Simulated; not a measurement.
# How the geometry moves the gap of ZrSe3 (P2_1/m)

How far does the choice of cell move the gap? The case is ZrSe3 (P2_1/m).

Method: r2SCAN, HSE06 and G0W0, plane waves, PAW.

## (1) The starting structure

Symmetry: P2_1/m, No. 11, monoclinic system. Conventional cell: a = 5.411 Å, b = 3.749 Å, c = 9.444 Å, α = 90.00°, β = 97.48°, γ = 90.00°. Nearest to Zr lie 8 Se at 2.72 to 2.87 Å. Se has 4 Zr at 2.72 to 2.87 Å nearest. Nearest to Se lie 1 Se at 2.34 Å and 2 Zr at 2.73 Å. Nearest to Se lie 1 Se at 2.34 Å and 2 Zr at 2.74 Å. Farther neighbours and most contacts between anions are not listed.

The cell and positions come from the Crystallography Open Database and are kept as given unless a step says otherwise. The default PAW set here is soft_2. Its files were made with PBE.

## (2) r2SCAN bands at the given cell

The cheap functional maps the bands first; the places of the edges decide which points the dearer methods must see.

This step: DFT, r2SCAN, plane waves, PAW.

input.yaml

```yaml
crystal:
  lattice:
    - [5.4109, 0.0, 0.0]
    - [0.0, 3.7488, 0.0]
    - [-1.2294209091, 0.0, 9.3636349901]
  atoms:
    - { symbol: Zr, position: [0.285, 0.25, 0.656] }
    - { symbol: Zr, position: [0.715, 0.75, 0.344] }
    - { symbol: Se, position: [0.762, 0.25, 0.554] }
    - { symbol: Se, position: [0.238, 0.75, 0.446] }
    - { symbol: Se, position: [0.456, 0.25, 0.174] }
    - { symbol: Se, position: [0.544, 0.75, 0.826] }
    - { symbol: Se, position: [0.888, 0.25, 0.169] }
    - { symbol: Se, position: [0.112, 0.75, 0.831] }
kpoints:
  mp_grid: { grid: [4, 6, 4] }
  band_path:
    path:
      - [0.0, 0.0, 0.0]
      - [0.0, 0.5, 0.0]
      - [0.0, 0.5, 0.5]
      - [0.0, 0.0, 0.5]
      - [0.0, 0.0, 0.0]
      - [-0.5, 0.0, 0.5]
      - [-0.5, 0.5, 0.5]
      - [0.0, 0.5, 0.0]
      - [-0.5, 0.5, 0.0]
      - [-0.5, 0.0, 0.0]
      - [0.0, 0.0, 0.0]
    npoints: 10
hamiltonian:
  xc: r2scan
scf:
  occupations: { method: fermi_dirac, width: 0.02 }
  n_extra_bands: 6
output:
  eigenvalues: true
  forces: true
  stress: true
  write_density: true
  write_potential: true
  elf: true
  volumetric_format: npy
```

On the command line:

```console
> dft run input.yaml --threads 3 --pin off --max-ram 92160MiB --backend cuda --events-out ev --progress --plain --runs-dir out --devices 1 --max-vram 13GiB
```

Numbers of over 12 decimals in the logs are rounded to 6 here.

The program printed:

```text
scf.n_extra_bands = 6 over 60 filled bands (N_el = 120.0): the run solves 66 bands
GPUs: using 1 of 1 available (devices: 1).
Engine: dft, x86_64-unknown-linux-gnu
Pseudopotentials: kind: paw
Pseudopotential: Zr, paw, valence charge 12, recommended cutoff 500 eV (meta_gga), Zr.paw
Pseudopotential: Se, paw, valence charge 16, recommended cutoff 500 eV (meta_gga), Se.paw
Functional definition: r2SCAN
  parameter k0 = 0.174
  parameter k1 = 0.065
  parameter a1 = 4.9479
  exchange = r2scan_x(k0 = k0, k1 = k1, a1 = a1)
  correlation = r2scan_c
device memory: the entry about to start is reckoned to put 4.8 GiB on a device that reports 50.2 GiB free (of which the cap on the GPU budget leaves the run 13.0 GiB)
GPU FFT provider: cuFFT
GPU libraries: cuBLAS 13.8.2, cuFFT 12.4.0, cuSOLVER 12.3.4
Crystal: 8 atoms, lattice volume = 189.936 Å³
Basis set: ecut = 500 eV, 4769 PW (Γ), exchange–correlation on 160×120×288 points (64 copies of the dense FFT grid, shifted against one another)
Bands: 66, of which v1, the nominal top of the filled ones, is band 60 counted from 1 (59 counted from 0)
Symmetry: 4 space group operations
Space group: P21/m (ITA 11), of the structure as read, at distance tolerance 5.7e-5 Å
k-points: 40 of 96
Non-local potential: Zr, projectors of the file, l = 0: 3, l = 1: 2, l = 2: 2, l = 3: 2
Non-local potential: Se, projectors of the file, l = 0: 2, l = 1: 2, l = 2: 3, l = 3: 1
PAW form: soft (Blöchl's): semilocal exchange-correlation on the pseudo side does not see the compensation charge
PAW frozen core: Zr, regenerated for the run's functional (the file was generated under x = pbe(κ = 0.804, μ = 0.219515), c = pbe(β = 0.066725))
PAW frozen core: Se, regenerated for the run's functional (the file was generated under x = pbe(κ = 0.804, μ = 0.219515), c = pbe(β = 0.066725))
PAW one-centre angular grid: Zr, 590 points (default); XC on 160 Gauss nodes
PAW one-centre angular grid: Se, 590 points (default); XC on 160 Gauss nodes
Initial density: superposition of atomic densities (neutral atoms: chi_scale 0, normalization atom), corrected by the library's trained network
Initial wavefunctions: pseudopotential atomic-orbital guess
GPU buffer pool allocated for 86400 grid points (all kernels)
GPU transforms: local potential: pruned to the plane-wave sphere, on 40×27×72; band sums: pruned to the plane-wave sphere, on 40×30×72
Functional: x = r2scan, c = r2scan; τ floored in thin density (d = 2e-4 eV/Å³)
SCF iter   1: F=—  HF=-41268.540897 eV  |F-HF|=—  |Δ(HF+E_count)|=         —  Δρ=9.48e-3  dr2=3.45e-1  dr2_τ=5.06e-2  ethr=1.77e-3  ⟨swp⟩=6.0  Hψ=9195  notcnv=0
[...]
SCF iter   5: F=—  HF=-41268.628558 eV  |F-HF|=—  |Δ(HF+E_count)|=   8.12e-5  Δρ=1.36e-4  dr2=3.92e-5  dr2_τ=1.52e-6  ethr=2.73e-7  ⟨swp⟩=2.0  Hψ=4902  notcnv=0  defer=58
SCF iter   6: F=—  HF=-41268.628826 eV  |F-HF|=—  |Δ(HF+E_count)|=   2.67e-4  Δρ=3.49e-5  dr2=2.38e-6  dr2_τ=8.39e-8  ethr=3.27e-8  ⟨swp⟩=2.0  Hψ=3503  notcnv=0  defer=58
SCF iter   7: F=—  HF=-41268.628827 eV  |F-HF|=—  |Δ(HF+E_count)|=   1.60e-6  Δρ=9.05e-6  dr2=3.23e-7  dr2_τ=1.35e-8  ethr=1.99e-9  ⟨swp⟩=2.0  Hψ=4982  notcnv=0  defer=58
SCF iter   8: F=-41268.628827 eV  HF=-41268.628827 eV  |F-HF|=2.28e-8  |Δ(HF+E_count)|=   1.97e-8  Δρ=4.13e-6  dr2=4.93e-8  dr2_τ=2.05e-9  ethr=8.33e-11  ⟨swp⟩=13.8  Hψ=23762  notcnv=0
SCF 1 converged in 8 iterations: F = -41268.628827 eV  dr2 = 4.93e-8
[...]
device memory: the entry about to start is reckoned to put 3.1 GiB on a device that reports 43.2 GiB free (of which the cap on the GPU budget leaves the run 13.0 GiB)
NSCF: frozen V_eff on 101 k-points
SCF converged after 8 iterations
Free energy (F): -41268.628827 eV
Harris-Foulkes:  -41268.628827 eV  (|F-HF|=2.28e-8)
Internal energy: -41268.628827 eV  (E = F + TS)
E sigma→0 (E₀):  -41268.628827 eV
Fermi energy:    9.629217 eV
--- Per-component energies (eV) ---
  E_band       = -2554.559603
  E_kinetic    = 1381.404033
  E_local      = -16412.162734  (includes V_loc(G=0)·N_el)
  E_nonlocal   = -3415.423456
  E_hartree    = 7908.219720
  E_xc         = -905.715476
  E_vxc        = -1061.788868  (∫ρ·V_xc dr)
  E_paw        = -17490.620934  (= ΣΔE_a)
  E_vpaw       = 1081.467591  (= ΣTr[D̂ρ^β])
  E_aug_tail   = -0.001235  (compensation charges beyond the density's cutoff)
  E_vtau       = 55.503118  (kinetic-family band-sum trace: ∫τ·v_τ [+ j·A + Jᵃ·Aᵃ] dr)
  E_ewald      = -12323.410640
  E_core_change = -10.918105  (= ΣΔE_core)
  E_smearing   = -0.000000  (= −TS)
  E_closure    = 0.000000  (closes the sum)
  Σ components = -41268.628827   (vs F -41268.628827, Δ=0.00e0)
--- Forces (eV/Å), atoms counted from 1 ---
  atom   1  Zr     0.00472448    -0.00000000     0.05753335
  atom   2  Zr    -0.00472448     0.00000000    -0.05753335
  atom   3  Se     0.03667649    -0.00000000     0.11849655
  atom   4  Se    -0.03667649     0.00000000    -0.11849655
  atom   5  Se     0.00240637     0.00000000    -0.08506209
  atom   6  Se    -0.00240637    -0.00000000     0.08506209
  atom   7  Se     0.00914643     0.00000000    -0.10143219
  atom   8  Se    -0.00914643    -0.00000000     0.10143219
  max |Σ_I F_I| component: 6.94e-18 eV/Å
--- Stress (GPa, compression-positive) ---
        2.380048      -0.000000      -0.039721
       -0.000000       2.330263      -0.000000
       -0.039721      -0.000000       2.415520
  P = ⅓ Tr σ = 2.3753 GPa (23.753 kbar)
--- Band table (eV; the first three rows and the last of 40) ---
  k-point 0: bands = [... 56 lower, 8.6659, 8.7709, 9.2455, 9.3131, 10.4017, 10.7870, 12.3408, 12.6091, ... 2 higher]
  k-point 1: bands = [... 56 lower, 8.6678, 8.7651, 9.2284, 9.2674, 10.3092, 10.8963, 12.3484, 12.5879, ... 2 higher]
  k-point 2: bands = [... 56 lower, 8.6737, 8.7584, 9.2162, 9.2209, 10.2665, 10.9562, 12.3422, 12.5951, ... 2 higher]
  k-point 39: bands = [... 56 lower, 7.6450, 7.6450, 7.9290, 7.9290, 10.2480, 10.2480, 12.2484, 12.2484, ... 2 higher]
```

Wall time 22 s (1 × NVIDIA H100 80GB HBM3 (shared by 6 runs) with 3 threads of AMD EPYC 7R13 (Zen 3), shared host); peak memory 1.5 GiB; 39 s of CPU time.

Numbers from this step:

```yaml
pressure: 2.375 GPa
filled_bands: 60
gap: 0.6335 eV
valence_top_at: k = (-0.100, 0.000, 0.000)
conduction_bottom_at: Y_2
least_direct_gap: 0.9285 eV
```

The gap is indirect, with the least direct gap 0.30 eV higher.

## (3) Relaxing cell and ions

A relaxation at this level of theory: leftover forces would pass straight into the levels.

input.yaml, the sections that differ from step 2:

```yaml
kpoints:
  mp_grid: { grid: [4, 6, 2] }
scf:
  occupations: { method: fermi_dirac, width: 0.02 }
relax:
  f_tol: 0.01
  max_steps: 60
  cell: {}
output:
  write_density: true
  write_potential: true
  elf: true
  volumetric_format: npy
# crystal, hamiltonian: as in step 2
```

The program printed:

```text
GPUs: using 1 of 1 available (devices: 1).
[...]
GPU FFT provider: cuFFT
GPU libraries: cuBLAS 13.8.2, cuFFT 12.4.0, cuSOLVER 12.3.4
Crystal: 8 atoms, lattice volume = 189.936 Å³
Basis set: ecut = 500 eV, 4769 PW (Γ), exchange–correlation on 160×120×288 points (64 copies of the dense FFT grid, shifted against one another)
Bands: 72, of which v1, the nominal top of the filled ones, is band 60 counted from 1 (59 counted from 0)
Symmetry: 4 space group operations
[...]
k-points: 24 of 48
[...]
GPU buffer pool allocated for 86400 grid points (all kernels)
[...]
SCF iter   1: F=—  HF=-41268.540348 eV  |F-HF|=—  |Δ(HF+E_count)|=         —  Δρ=9.49e-3  dr2=3.46e-1  dr2_τ=5.06e-2  ethr=1.77e-3  ⟨swp⟩=6.2  Hψ=5846  notcnv=0  defer=14
[...]
SCF iter   8: F=-41268.628286 eV  HF=-41268.628286 eV  |F-HF|=1.63e-8  |Δ(HF+E_count)|=   7.48e-8  Δρ=4.51e-6  dr2=4.71e-8  dr2_τ=1.62e-9  ethr=8.33e-11  ⟨swp⟩=9.0  Hψ=13314  notcnv=0
SCF 1 converged in 8 iterations: F = -41268.628286 eV  dr2 = 4.71e-8
[...]
relax step   1: F+E_penalty+E_count = -41268.62828629 eV  Δ(F+E_penalty+E_count) = +0.000e0 eV  max|allowed force component| = 1.199e-1 eV/Å  Δτ_max = 0.0000 Å  P = +2.376 GPa  Ω = 189.936 Å³  (8 SCF iters, dr2 threshold 1.00e-7 eV, accepted)
[...]
relax step   2: F+E_penalty+E_count = -41268.60125212 eV  Δ(F+E_penalty+E_count) = +2.703e-2 eV  max|allowed force component| = 1.578e-1 eV/Å  Δτ_max = 0.0920 Å  P = -2.498 GPa  Ω = 210.580 Å³  energy of the carried Pulay correction = -3.030e-3 eV  (8 SCF iters, dr2 threshold 8.00e-7 eV, rejected (line search))
[...]
relax step   4: F+E_penalty+E_count = -41268.67599052 eV  Δ(F+E_penalty+E_count) = +6.044e-3 eV  max|allowed force component| = 1.117e-1 eV/Å  Δτ_max = 0.0779 Å  P = +0.177 GPa  Ω = 201.749 Å³  energy of the carried Pulay correction = -1.773e-3 eV  (8 SCF iters, dr2 threshold 2.30e-7 eV, rejected (line search))
[...]
relax step   6: F+E_penalty+E_count = -41268.68605368 eV  Δ(F+E_penalty+E_count) = -2.078e-4 eV  max|allowed force component| = 1.164e-2 eV/Å  Δτ_max = 0.0140 Å  P = -0.013 GPa  Ω = 200.595 Å³  energy of the carried Pulay correction = -1.604e-3 eV  (7 SCF iters, dr2 threshold 3.36e-8 eV, accepted)
[...]
relax step   8: F+E_penalty+E_count = -41268.68783141 eV  Δ(F+E_penalty+E_count) = -1.773e-3 eV  max|allowed force component| = 6.140e-4 eV/Å  Δτ_max = 0.0000 Å  P = +0.003 GPa  Ω = 200.668 Å³  stress off target by 7.08e-3 GPa  SCF on the basis re-selected at this cell (its energy is not comparable with the rows above)  (8 SCF iters)
basis re-selected at this cell: Δ(F+E_penalty+E_count) = -1.773e-3 eV, ΔP = +0.004 GPa vs the last step (what re-selecting the basis moved, of the pressure what is left beyond the Pulay correction that the steps carried, after the strain that the cell walked since its last selection, with what the two solves' SCF thresholds leave and, on support functions, any second-order correction that the steps lacked; it is no measure of the basis error at this ecutwfc). The dense FFT grid was sized anew with the basis: this SCF ran on 45×30×72 points, the steps before it on 40×30×72, so part of this shift can come from that change (see relax.cell in the input reference). [rest of the remark cut]
SCF converged after 8 iterations
Free energy (F): -41268.687831 eV
[...]
Internal energy: -41268.687831 eV  (E = F + TS)
E sigma→0 (E₀):  -41268.687831 eV
Fermi energy:    8.897996 eV
[...]
--- Forces (eV/Å), atoms counted from 1 ---
  atom   1  Zr    -0.00024720     0.00000000    -0.00022872
  atom   2  Zr     0.00024720     0.00000000     0.00022872
  atom   3  Se     0.00007947     0.00000000    -0.00061397
  atom   4  Se    -0.00007947     0.00000000     0.00061397
  atom   5  Se     0.00000183     0.00000000     0.00019631
  atom   6  Se    -0.00000183     0.00000000    -0.00019631
  atom   7  Se    -0.00011240     0.00000000     0.00018831
  atom   8  Se     0.00011240     0.00000000    -0.00018831
  max |Σ_I F_I| component: 2.71e-20 eV/Å
--- Stress (GPa, compression-positive) ---
        0.007060       0.000000       0.000260
        0.000000      -0.000180       0.000000
        0.000260       0.000000       0.003560
  P = ⅓ Tr σ = 0.0035 GPa (0.035 kbar)
--- Band table (eV; the first three rows and the last of 24) ---
  k-point 0: bands = [... 56 lower, 7.8801, 7.9762, 8.4645, 8.4656, 9.6232, 9.9738, 11.4214, 11.6674, ... 8 higher]
  k-point 1: bands = [... 56 lower, 7.8862, 7.9692, 8.4072, 8.4488, 9.4876, 10.1408, 11.4133, 11.6593, ... 8 higher]
  k-point 2: bands = [... 56 lower, 7.5535, 7.6501, 7.7196, 8.0563, 10.2464, 10.5452, 11.6262, 11.7347, ... 8 higher]
  k-point 23: bands = [... 56 lower, 6.8633, 6.8633, 7.1760, 7.1760, 9.5992, 9.5992, 11.3911, 11.3911, ... 8 higher]
--- Relaxed structure (7 steps of the walk, 5 accepted, 1 SCFs on fresh bases) ---
  F+E_penalty+E_count = -41268.68783141 eV   max|allowed force component| = 6.140e-4 eV/Å   (the final SCF, on the basis selected at the relaxed cell)
  cell:  # Å, volume = 200.6679 Å³
    - [5.500050, 1.2410703206558966e-18, -0.011179]
    - [8.598429869476104e-19, 3.781120, -1.6282504962448352e-17]
    - [-1.269021, -4.0951915850286674e-17, 9.651768]
  atoms:
    - { symbol: Zr, position: [0.285524, 0.25, 0.652346] }
    - { symbol: Zr, position: [0.714476, 0.750000, 0.347654] }
    - { symbol: Se, position: [0.762623, 0.25, 0.552919] }
    - { symbol: Se, position: [0.237377, 0.750000, 0.447081] }
    - { symbol: Se, position: [0.460632, 0.25, 0.179726] }
    - { symbol: Se, position: [0.539368, 0.750000, 0.820274] }
    - { symbol: Se, position: [0.885952, 0.25, 0.177532] }
    - { symbol: Se, position: [0.114048, 0.750000, 0.822468] }
```

It took 34 s on 1 × NVIDIA H100 80GB HBM3 (shared by 6 runs) with 3 threads; peak memory 1.3 GiB; 58 s of CPU time.

The steps of the relaxation:

```
step  energy less that of the first step (eV)  largest force component (eV/Å)  pressure (GPa)  volume (Å³)
   1                                   0.0000                          0.1199            2.38       189.94
   2                                   0.0270                          0.1578           -2.50       210.58
   3                                  -0.0537                          0.0607           -0.03       198.06
   4                                  -0.0477                          0.1117            0.18       201.75
   5                                  -0.0576                          0.0222            0.04       200.03
   6                                  -0.0578                          0.0116           -0.01       200.60
   7                                  -0.0578                          0.0007            0.00       200.67
  8*                                  -0.0595                          0.0006            0.00       200.67
```

Relaxation steps marked * repeat the geometry before them on a plane-wave basis chosen anew for their cell, so energy and pressure can jump there. Relaxation steps 2, 4 were tried and not accepted.

Forces are held to the 4 operations that the run works with; a distortion that breaks them can't arise in this run.

```csv
cell as run,before,after,change
a (Å),5.411,5.500,+1.6 %
b (Å),3.749,3.781,+0.9 %
c (Å),9.444,9.735,+3.1 %
β (°),97.48,97.61,+0.1 %
volume (Å³/atom),23.74,25.08,+5.7 %
```

The atoms that moved most (Å, as changes of fractional coordinates times the final cell):

```csv
atom,dx,dy,dz,length
Se7,-0.022,0.000,0.082,0.085
Se8,0.022,0.000,-0.082,0.085
Se5,0.018,0.000,0.055,0.058
Se6,-0.018,0.000,-0.055,0.058
Zr1,0.008,0.000,-0.035,0.036
Zr2,-0.008,0.000,0.035,0.036
Se4,-0.005,0.000,0.010,0.011
Se3,0.005,0.000,-0.010,0.011
```

## (4) r2SCAN at the relaxed cell

input.yaml

```yaml
crystal:
  lattice:
    - [5.5000495092, 0.0, -0.0111785677]
    - [0.0, 3.7811203329, 0.0]
    - [-1.2690214003, 0.0, 9.6517683427]
  atoms:
    - { symbol: Zr, position: [0.2855244907, 0.25, 0.652345877] }
    - { symbol: Zr, position: [0.7144755093, 0.75, 0.347654123] }
    - { symbol: Se, position: [0.762622682, 0.25, 0.5529194358] }
    - { symbol: Se, position: [0.237377318, 0.75, 0.4470805642] }
    - { symbol: Se, position: [0.460632126, 0.25, 0.1797260212] }
    - { symbol: Se, position: [0.539367874, 0.75, 0.8202739788] }
    - { symbol: Se, position: [0.8859519988, 0.25, 0.1775317961] }
    - { symbol: Se, position: [0.1140480012, 0.75, 0.8224682039] }
kpoints:
  mp_grid: { grid: [4, 6, 4] }
  band_path:
    path:
      - [0.0, 0.0, 0.0]
      - [0.0, 0.5, 0.0]
      - [0.0, 0.5, 0.5]
      - [0.0, 0.0, 0.5]
      - [0.0, 0.0, 0.0]
      - [-0.5, 0.0, 0.5]
      - [-0.5, 0.5, 0.5]
      - [0.0, 0.5, 0.0]
      - [-0.5, 0.5, 0.0]
      - [-0.5, 0.0, 0.0]
      - [0.0, 0.0, 0.0]
    npoints: 10
hamiltonian:
  xc: r2scan
scf:
  occupations: { method: fermi_dirac, width: 0.02 }
  n_extra_bands: 6
output:
  eigenvalues: true
  forces: true
  stress: true
```

The program printed:

```text
[...]
GPUs: using 1 of 1 available (devices: 1).
[...]
GPU FFT provider: cuFFT
GPU libraries: cuBLAS 13.8.2, cuFFT 12.4.0, cuSOLVER 12.3.4
Crystal: 8 atoms, lattice volume = 200.668 Å³
Basis set: ecut = 500 eV, 5067 PW (Γ), exchange–correlation on 180×120×288 points (64 copies of the dense FFT grid, shifted against one another)
[...]
k-point 0: bands = [... 56 lower, 7.8801, 7.9762, 8.4642, 8.4654, 9.6231, 9.9737, 11.4214, 11.6673, ... 2 higher]
  k-point 1: bands = [... 56 lower, 7.8829, 7.9729, 8.4363, 8.4547, 9.5346, 10.0782, 11.4214, 11.6542, ... 2 higher]
  k-point 2: bands = [... 56 lower, 7.8862, 7.9692, 8.4070, 8.4486, 9.4876, 10.1408, 11.4133, 11.6592, ... 2 higher]
  k-point 39: bands = [... 56 lower, 6.8632, 6.8632, 7.1760, 7.1760, 9.5992, 9.5992, 11.3911, 11.3911, ... 2 higher]
[key lines of the parts left out:]
SCF converged after 8 iterations
Free energy (F): -41268.688195 eV
Fermi energy:    8.900277 eV
P = ⅓ Tr σ = 0.0026 GPa (0.026 kbar)
```

Wall time 24 s (1 × NVIDIA H100 80GB HBM3 (shared by 6 runs) with 3 threads); peak memory 1.3 GiB.

This step gave:

| Item | Value |
| --- | --- |
| pressure | 0.002591 GPa |
| gap | 0.8495 eV |
| valence top at | k = (-0.100, 0.000, 0.000) |
| conduction bottom at | Y_2 |
| least direct gap | 1.039 eV |

The gap is indirect, with the least direct gap 0.19 eV higher.

## (5) HSE06 at the relaxed cell

The screened hybrid is the usual rung above semilocal functionals: a quarter of exact exchange, cut off beyond a few ångström.

This step: DFT, HSE06, plane waves, PAW.

input.yaml: that of step 4 with these lines changed.

```diff
@@ -15,3 +15,3 @@
 kpoints:
-  mp_grid: { grid: [4, 6, 4] }
+  mp_grid: { grid: [4, 4, 2] }
   band_path:
@@ -22,14 +22,12 @@
       - [0.0, 0.0, 0.5]
-      - [0.0, 0.0, 0.0]
       - [-0.5, 0.0, 0.5]
       - [-0.5, 0.5, 0.5]
-      - [0.0, 0.5, 0.0]
       - [-0.5, 0.5, 0.0]
       - [-0.5, 0.0, 0.0]
-      - [0.0, 0.0, 0.0]
-    npoints: 10
+      - [-0.1, 0.0, 0.0]
+    npoints: 1
 hamiltonian:
-  xc: r2scan
+  xc: hse06
 scf:
-  occupations: { method: fermi_dirac, width: 0.02 }
+  occupations: { method: fixed }
   n_extra_bands: 6
@@ -37,3 +35,5 @@
   eigenvalues: true
-  forces: true
-  stress: true
+  write_density: true
+  write_potential: true
+  elf: true
+  volumetric_format: npy
```

The program printed:

```text
[...]
GPUs: using 1 of 1 available (devices: 1).
[...]
davidson cushion auto → on  (no smearing: the cushion is to keep the highest requested band from converging to the state above it; pin scf.eigensolver.cushion to override)
[...]
GPU FFT provider: cuFFT
GPU libraries: cuBLAS 13.8.2, cuFFT 12.4.0, cuSOLVER 12.3.4
Crystal: 8 atoms, lattice volume = 200.668 Å³
Basis set: ecut = 420 eV, 3933 PW (Γ)
[...]
Fermi energy:    8.277597 eV
[...]
--- Band table (eV; the first three rows and the last of 18) ---
  k-point 0: bands = [... 56 lower, 7.5870, 7.6871, 8.2536, 8.2776, 9.7898, 10.2250, 11.7495, 12.0168, ... 2 higher]
  k-point 1: bands = [... 56 lower, 7.5937, 7.6795, 8.1938, 8.2609, 9.6592, 10.3835, 11.7426, 12.0056, ... 2 higher]
  k-point 2: bands = [... 56 lower, 6.9820, 7.0372, 7.2352, 7.4196, 10.9875, 11.2331, 11.9134, 11.9449, ... 2 higher]
  k-point 17: bands = [... 56 lower, 6.5399, 6.5399, 6.8305, 6.8305, 9.8810, 9.8810, 11.6606, 11.6606, ... 2 higher]
[key lines of the parts left out:]
Free energy (F): -41204.758827 eV
```

Elapsed: 50 s, on 1 × NVIDIA H100 80GB HBM3 (shared by 6 runs) with 3 threads; peak memory 1.6 GiB.

This step gave:

- gap: 1.280 eV
- valence top at: Γ
- conduction bottom at: Y_2
- least direct gap: 1.398 eV

The gap stands +0.43 eV against r2SCAN.

(Part 1 of 2 ends here.)

[Paths, hosts, dates, memory and timing lines, banners, echoed tables and standing remarks are left out of the program output.]

[Logs are printed without paths, hosts, clocks, repeated set-up lines and the standing remarks that a program may print on its own settings, such as how far it seeks lower states.]

[Runs of the session that timed out or met a known fault of the program may be left out.]

[Cells called generated may have been cut or substituted from an entry of the Crystallography Open Database or the Materials Project.]

[Hosts, paths, dates, database ids (printed as entryN), source tags and the programs' standing remarks are cut or masked in the printed files.]
